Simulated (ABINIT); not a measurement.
**Dielectric function and optical constants of CaF2 (Fluorite)**

Wanted: where CaF2 (Fluorite) starts to absorb, how strongly, and its refractive index.

Method: DFT, LDA, plane waves with norm-conserving potentials (PseudoDojo 0.4.1), scalar-relativistic, independent-particle linear optical response without local fields, in ABINIT 10.8.3.

## (1) The structure

It takes space group Fm-3m (No. 225, cubic). Conventional cell: a = 5.462 Å, b = 5.462 Å, c = 5.462 Å, α = 90.00°, β = 90.00°, γ = 90.00°. Ca has 8 F at 2.37 Å nearest. Nearest to F lie 4 Ca at 2.37 Å. Farther neighbours and most contacts between anions are not listed.

## (2) Ground state, bands and velocity matrix elements

The self-consistent density comes first; it also tells whether there is a gap, which decides the occupations and the need for a Drude term.

This step: DFT, LDA, plane waves with norm-conserving potentials (PseudoDojo 0.4.1), scalar-relativistic, ground state, bands at fixed density and velocity matrix elements (ABINIT 10.8.3).

The input, run.abi:

```
# ground state, bands on a dense mesh, and the derivatives d/dk of the wave functions
ndtset 3

ngkpt1 7 7 7
shiftk1 0.0 0.0 0.0
tolvrs1 1.0d-12
nband1 16
prtden1 1

iscf2 -2
getden2 1
ngkpt2 10 10 10
shiftk2 0.0 0.0 0.0
kptopt2 1
nband2 30
nbdbuf2 4
tolwfr2 1.0d-14

optdriver3 8
wfk_task3 "wfk_ddk"
prtevk3 1
getwfk3 2
getden3 1
iscf3 -2
ngkpt3 10 10 10
shiftk3 0.0 0.0 0.0
kptopt3 1
nband3 30

nshiftk 1
occopt 3
tsmear 0.001837
ecut 45.0
nstep 80
iomode 3
chksymbreak 0
chkprim 0
chksymtnons 0
acell 3*1.0 Angstrom
rprim
  0.000000000000 2.731000000000 2.731000000000
  2.731000000000 0.000000000000 2.731000000000
  2.731000000000 2.731000000000 0.000000000000
natom 3
ntypat 2
znucl 20 9
typat 1 2 2
xred
  0.000000000000 0.000000000000 0.000000000000
  0.750000000000 0.750000000000 0.750000000000
  0.250000000000 0.250000000000 0.250000000000
pseudos "Ca.upf, F.upf"
```

The run is started by

```
mpirun -n 4 abinit run.abi
```

Numbers of over 12 decimals in the logs are rounded to 6 here.

What it wrote:

```text
DATASET    1 : space group Fm -3 m (#225); Bravais cF (face-center cubic)
 DATASET    2 : space group Fm -3 m (#225); Bravais cF (face-center cubic)
 DATASET    3 : space group Fm -3 m (#225); Bravais cF (face-center cubic)
            ngfft          48      48      48
                         0.06997    0.06997    0.06997    0.03499    0.01749    0.06997
                         0.06997    0.03499    0.01749    0.03499    0.06997    0.13994
                         0.00600    0.02400    0.02400    0.02400    0.02400    0.02400
                         0.02400    0.02400    0.01200    0.00600    0.02400    0.02400
                         0.02400    0.02400    0.02400    0.01200    0.00600    0.02400
                         0.02400    0.02400    0.01200    0.00600    0.02400    0.01200
                         0.00300    0.02400    0.04800    0.04800    0.02400    0.02400
                         0.04800    0.04800    0.04800    0.02400    0.02400    0.04800
                         0.02400    0.01200    0.02400    0.02400    0.01200
                         0.00600    0.02400    0.02400    0.02400    0.02400    0.02400
                         0.02400    0.02400    0.01200    0.00600    0.02400    0.02400
                         0.02400    0.02400    0.02400    0.01200    0.00600    0.02400
                         0.02400    0.02400    0.01200    0.00600    0.02400    0.01200
                         0.00300    0.02400    0.04800    0.04800    0.02400    0.02400
                         0.04800    0.04800    0.04800    0.02400    0.02400    0.04800
                         0.02400    0.01200    0.02400    0.02400    0.01200
== DATASET  1 ==================================================================
 Real(R)+Recip(G) space primitive vectors, cartesian coordinates (Bohr,Bohr^-1):
 R(1)=  0.0000000  5.1608420  5.1608420  G(1)= -0.0968834  0.0968834  0.0968834
 R(2)=  5.1608420  0.0000000  5.1608420  G(2)=  0.0968834 -0.0968834  0.0968834
 R(3)=  5.1608420  5.1608420  0.0000000  G(3)=  0.0968834  0.0968834 -0.0968834
 Unit cell volume ucvol=  2.7491073E+02 bohr^3
 Angles (23,13,12)=  6.00000000E+01  6.00000000E+01  6.00000000E+01 degrees
 getcut: wavevector=  0.0000  0.0000  0.0000  ngfft=  48  48  48
     iter   Etot(hartree)      deltaE(h)  residm     vres2
 ETOT  1  -87.973676294168    -8.797E+01 1.079E-01 4.125E+02
 ETOT  2  -87.999680991076    -2.600E-02 1.570E-02 4.742E+02
 ETOT  3  -88.099193691329    -9.951E-02 6.106E-03 8.308E+00
 ETOT  4  -88.100419036703    -1.225E-03 2.164E-03 1.359E-01
 ETOT  5  -88.100444142552    -2.511E-05 1.525E-03 2.178E-03
 ETOT  6  -88.100444224795    -8.224E-08 1.272E-03 2.185E-04
 ETOT  7  -88.100444221859     2.935E-09 9.639E-04 8.335E-05
 ETOT  8  -88.100444230178    -8.318E-09 8.391E-04 1.765E-06
 ETOT  9  -88.100444230322    -1.442E-10 9.997E-04 7.936E-10
 ETOT 10  -88.100444230321     8.242E-13 1.354E-03 6.034E-11
 ETOT 11  -88.100444230326    -5.130E-12 1.480E-03 4.408E-12
 ETOT 12  -88.100444230324     2.260E-12 1.516E-03 2.841E-15
 At SCF step   12       vres2   =  2.84E-15 < tolvrs=  1.00E-12 =>converged.
 Cartesian components of stress tensor (hartree/bohr^3)
  sigma(1 1)=  2.27522227E-04  sigma(3 2)=  0.00000000E+00
  sigma(2 2)=  2.27522227E-04  sigma(3 1)=  0.00000000E+00
  sigma(3 3)=  2.27522227E-04  sigma(2 1)=  0.00000000E+00
 Mean square residual over all n,k,spin=   74.626E-07; max=  15.159E-04
 Fermi (or HOMO) energy (hartree) =   0.15193   Average Vxc (hartree)=  -0.38404
 Eigenvalues (hartree) for nkpt=  20  k points:
 kpt#   1, nband= 16, wtk=  0.00292, kpt=  0.0000  0.0000  0.0000 (reduced coord)
  -1.27731   -0.68820   -0.65817   -0.58569   -0.58569   -0.58569   -0.05156   -0.05156
  -0.05156    0.01803    0.01803    0.01803    0.28286    0.36068    0.36068    0.43936
   2.00000    2.00000    2.00000    2.00000    2.00000    2.00000    2.00000    2.00000
   2.00000    2.00000    2.00000    2.00000    0.00000    0.00000    0.00000    0.00000
kinetic             :  4.55758283371515E+01
hartree             :  2.22164044675780E+01
xc                  : -1.81524315896115E+01
Ewald energy        : -6.00259886384456E+01
psp_core            :  1.95605460246763E+00
local_psp           : -7.73980793522918E+01
non_local_psp       : -2.27223205717196E+00
internal            : -8.81004442303238E+01
'-kT*entropy'       :  1.87942934344110E-15
total_energy        : -8.81004442303238E+01
total_energy_eV     : -2.39733521639385E+03
 Cartesian components of stress tensor (hartree/bohr^3)
  sigma(1 1)=  2.27522227E-04  sigma(3 2)=  0.00000000E+00
  sigma(2 2)=  2.27522227E-04  sigma(3 1)=  0.00000000E+00
  sigma(3 3)=  2.27522227E-04  sigma(2 1)=  0.00000000E+00
-Cartesian components of stress tensor (GPa)         [Pressure= -6.6939E+00 GPa]
== DATASET  2 ==================================================================
 Real(R)+Recip(G) space primitive vectors, cartesian coordinates (Bohr,Bohr^-1):
 R(1)=  0.0000000  5.1608420  5.1608420  G(1)= -0.0968834  0.0968834  0.0968834
 R(2)=  5.1608420  0.0000000  5.1608420  G(2)=  0.0968834 -0.0968834  0.0968834
 R(3)=  5.1608420  5.1608420  0.0000000  G(3)=  0.0968834  0.0968834 -0.0968834
 Unit cell volume ucvol=  2.7491073E+02 bohr^3
 Angles (23,13,12)=  6.00000000E+01  6.00000000E+01  6.00000000E+01 degrees
 getcut: wavevector=  0.0000  0.0000  0.0000  ngfft=  48  48  48
 Mean square residual over all n,k,spin=   45.198E-16; max=  99.794E-16
 Eigenvalues (hartree) for nkpt=  47  k points:
 kpt#   1, nband= 30, wtk=  0.00100, kpt=  0.0000  0.0000  0.0000 (reduced coord)
  -1.27731   -0.68820   -0.65817   -0.58569   -0.58569   -0.58569   -0.05156   -0.05156
  -0.05156    0.01803    0.01803    0.01803    0.28286    0.36068    0.36068    0.43936
   0.43936    0.43936    0.63484    0.63484    0.63484    0.85000    0.88703    0.88703
   0.95344    0.95344    0.95344    1.02246    1.02246    1.02246
== DATASET  3 ==================================================================
            ngfft          48      48      48
                         0.06997    0.06997    0.06997    0.03499    0.01749    0.06997
[...]
0.00300    0.02400    0.04800    0.04800    0.02400    0.02400
                         0.04800    0.04800    0.04800    0.02400    0.02400    0.04800
                         0.02400    0.01200    0.02400    0.02400    0.01200
                         0.00600    0.02400    0.02400    0.02400    0.02400    0.02400
                         0.02400    0.02400    0.01200    0.00600    0.02400    0.02400
                         0.02400    0.02400    0.02400    0.01200    0.00600    0.02400
                         0.02400    0.02400    0.01200    0.00600    0.02400    0.01200
                         0.00300    0.02400    0.04800    0.04800    0.02400    0.02400
                         0.04800    0.04800    0.04800    0.02400    0.02400    0.04800
                         0.02400    0.01200    0.02400    0.02400    0.01200
[shortened to cell, iterations, levels, energies and stress; the echo of variables, forces, comments, warnings and credits are left out]
```

Elapsed: 44 s, on 4 MPI ranks of Arm Neoverse V2, shared host; peak memory 0.13 GiB.

Read-outs, printed or worked out from the files:

```
total energy           : -88.10 Ha
gap on the k-mesh      : 6.947 eV
direct gap on the mesh : 7.206 eV
```

There is a gap, 6.95 eV on this mesh (points off the mesh can give less), so no carriers' term is needed.

## (3) Optical response

With the density converged, the vertical transitions are summed over the zone.

This step: DFT, LDA, plane waves with norm-conserving potentials (PseudoDojo 0.4.1), scalar-relativistic, independent-particle linear optical response without local fields (ABINIT 10.8.3).

The input, optic.abi:

```
&FILES
 ddkfile_1 = 'runo_DS3_1_EVK.nc',
 ddkfile_2 = 'runo_DS3_2_EVK.nc',
 ddkfile_3 = 'runo_DS3_3_EVK.nc',
 wfkfile = 'runo_DS2_WFK.nc'
/
&PARAMETERS
 broadening = 0.001470,
 domega = 0.0014700,
 maxomega = 0.58799,
 scissor = 0.0,
 tolerance = 0.002,
 nband_sum = 26
/
&COMPUTATIONS
 num_lin_comp = 1,
 lin_comp = 11,
 num_nonlin_comp = 0,
 num_linel_comp = 0,
 num_nonlin2_comp = 0
/
```

The run is started by

```
optic optic.abi
```

What it wrote:

```text

 OPTIC has originally been developed by
 S. Sharma, J. K. Dewhurst and C. Ambrosch-Draxl, Phys. Rev. B 67, 165332 (2003), and
 S. Sharma and C. Ambrosch-Draxl, Physica Scripta T 109 (2004).

 rprimd(bohr)      =   0.00000   5.16084   5.16084
                       5.16084   0.00000   5.16084
                       5.16084   5.16084   0.00000
 natom             =       3
 nkpt,mband        =      47      30
 ecut              =  45.00000 Ha
 newocc: new Fermi energy is       0.132301 , with nelect=     24.000000, Number of bisection calls: 4
 Fermi level: 3.6001  (eV)

 fermie            =   0.13230 Ha   3.60009 eV
 Scissor shift     =   0.00000 Ha
 Tolerance on closeness to singularities     =   0.00200 Ha
 Smearing factor      =   0.00147 Ha
 Will use the antiresonant approximation (meaning that the antiresonant terms are neglected)
 Will not perform the bands decomposition
 linear coeffs to be calculated :
 11
 non-linear coeffs to be calculated :

 electronic part of electro-optic coeffs to be calculated :

 non-linear coeffs (V2) to be calculated :

 linear optic matrix elements will be printed :0
 optic : Call pmat2cart
 No scissor shift to be applied. Returning to main optic routine.
 optic : Call linopt
  linopt            1           1
 calculated the component:           1           1   of dielectric function
  with broadening:         (0.000000,1.46999999999999995E-003)
 and scissors shift:   0.000000
 energy window:   62.403794      eV   2.293297      Ha
 optic : Call nlinopt
 optic : Call linelop
 optic : Call nonlinopt

================================================================================

 Calculation completed.
-
program: optic
version: 10.8.3
start_datetime:
end_datetime:
overall_cpu_time:           0.1
overall_wall_time:           0.1
mpi_procs: 1
omp_threads: 1
...
```

It took 0.63 s on 1 thread; peak memory 0.05 GiB.

This step gave:

- electronic dielectric constant ε∞, mean over x, y and z (by symmetry where fewer were run): 2.307
- centre of weight of the strongest loss peak in the window: 13.32 eV

The Im ε, E ∥ x has structure finer than the step of the table below, so its rows give means over 0.5 eV, whole bins alone (the curve runs from 0.0400 to 15.9 eV). Peaks (eV: height): 7.52: 0.902, 8.12: 1.27, 8.92: 1.23, 9.60: 4.90, 10.12: 6.24, 10.68: 5.41, 11.56: 3.34.

Sum at mesh points, not converged in k; values under the direct gap are tails of Lorentzian lines. Table of Im ε, E ∥ x by photon energy; means over each step:

photon energy (eV), Im ε, E ∥ x and a bar:
```
      0.5       0.00 
      1.0       0.00 
      1.5       0.00 
      2.0       0.00 
      2.5       0.00 
      3.0       0.00 
      3.5       0.00 
      4.0       0.00 
      4.5       0.00 
      5.0       0.01 
      5.5       0.01 
      6.0       0.01 
      6.5       0.01 
      7.0       0.05 
      7.5       0.32 ##
      8.0       0.56 ###
      8.5       0.59 ####
      9.0       0.82 #####
      9.5       2.76 #################
     10.0       4.77 #############################
     10.5       4.91 ##############################
     11.0       3.14 ###################
     11.5       2.75 #################
     12.0       2.32 ##############
     12.5       1.64 ##########
     13.0       0.77 #####
     13.5       0.30 ##
     14.0       0.29 ##
     14.5       0.48 ###
     15.0       0.52 ###
     15.5       0.70 ####
```

The reflectivity at normal incidence, E ∥ x has structure finer than the step of the table below, so its rows give means over 0.5 eV, whole bins alone (the curve runs from 0.0400 to 15.9 eV). Peaks (eV: height): 10.12: 27.9, 10.76: 34.8, 11.56: 25.4, 12.20: 28.4, 12.56: 38.5, 12.76: 34.5, 13.24: 31.8.

Sum at mesh points, not converged in k. The reflectivity at normal incidence, E ∥ x by photon energy; means over each step:

```csv
photon energy (eV),"reflectivity at normal incidence, E ∥ x (%)"
0.5,4.25
1.0,4.28
1.5,4.33
2.0,4.40
2.5,4.49
3.0,4.60
3.5,4.75
4.0,4.93
4.5,5.15
5.0,5.43
5.5,5.78
6.0,6.25
6.5,6.88
7.0,7.91
7.5,9.06
8.0,10.1
8.5,10.7
9.0,13.1
9.5,19.8
10.0,23.5
10.5,26.1
11.0,23.0
11.5,20.7
12.0,22.0
12.5,28.3
13.0,23.3
13.5,8.68
14.0,1.08
14.5,1.31
15.0,1.58
15.5,2.60
```

The loss function −Im 1/ε at q → 0, E ∥ x has structure finer than the step of the table below, so its rows give means over 0.5 eV, whole bins alone (the curve runs from 0.0400 to 15.9 eV). Peaks (eV: height): 12.96: 1.52, 13.32: 3.27.

Sum at mesh points, not converged in k; values under the direct gap are tails of Lorentzian lines. Table of loss function −Im 1/ε at q → 0, E ∥ x by energy loss; means over each step:

```csv
energy loss (eV),"loss function −Im 1/ε at q → 0, E ∥ x"
2.0,2.7e-4
2.5,3.4e-4
3.0,4.2e-4
3.5,5.1e-4
4.0,6.2e-4
4.5,7.4e-4
5.0,8.8e-4
5.5,0.00106
6.0,0.00131
6.5,0.00171
7.0,0.00437
7.5,0.0270
8.0,0.0412
8.5,0.0398
9.0,0.0416
9.5,0.0710
10.0,0.123
10.5,0.183
11.0,0.315
11.5,0.358
12.0,0.430
12.5,0.568
13.0,1.26
13.5,1.45
14.0,0.405
14.5,0.323
15.0,0.312
15.5,0.339
```

At chosen wavelengths:

```csv
wavelength (nm),n,k,R (%),1/α
1550,1.52,0.000,4.3,685 µm
1064,1.52,0.000,4.3,319 µm
800,1.53,0.000,4.3,177 µm
405,1.55,0.001,4.6,40 µm
365,1.55,0.001,4.7,31 µm
248,1.61,0.002,5.4,11 µm
193,1.70,0.004,6.8,3.8 µm
```

Below the direct gap, k and the depth come from the tails of the Lorentzian lines, not from transitions.

## (4) Outcome

```json
{
 "electronic dielectric constant ε∞, mean over x, y and z (by symmetry where fewer were run) (independent particles)": "2.31",
 "centre of weight of the strongest loss peak in the window, first axis": "13.3 eV"
}
```

In words: At this level (LDA, independent particles) CaF2 has ε∞ = 2.31 and n = 1.52 at 1550 nm. On the mesh the gap is 6.95 eV and the least direct gap 7.21 eV, so on this mesh the band edges lie at different points. Excitons and phonon-assisted transitions are missing, and so are local fields; LDA gaps are as a rule too small, which pulls the onset down and ε∞ up. The sum runs over mesh points 0.20 Å⁻¹ apart with no interpolation, so peaks are partly noise of the mesh and static values carry its error.

[Logs are printed without paths, hosts, clocks, repeated set-up lines and the standing remarks that a program may print on its own settings, such as how far it seeks lower states.]

[Hosts, paths, dates, database ids (printed as entryN), source tags and the programs' standing remarks are cut or masked in the printed files.]
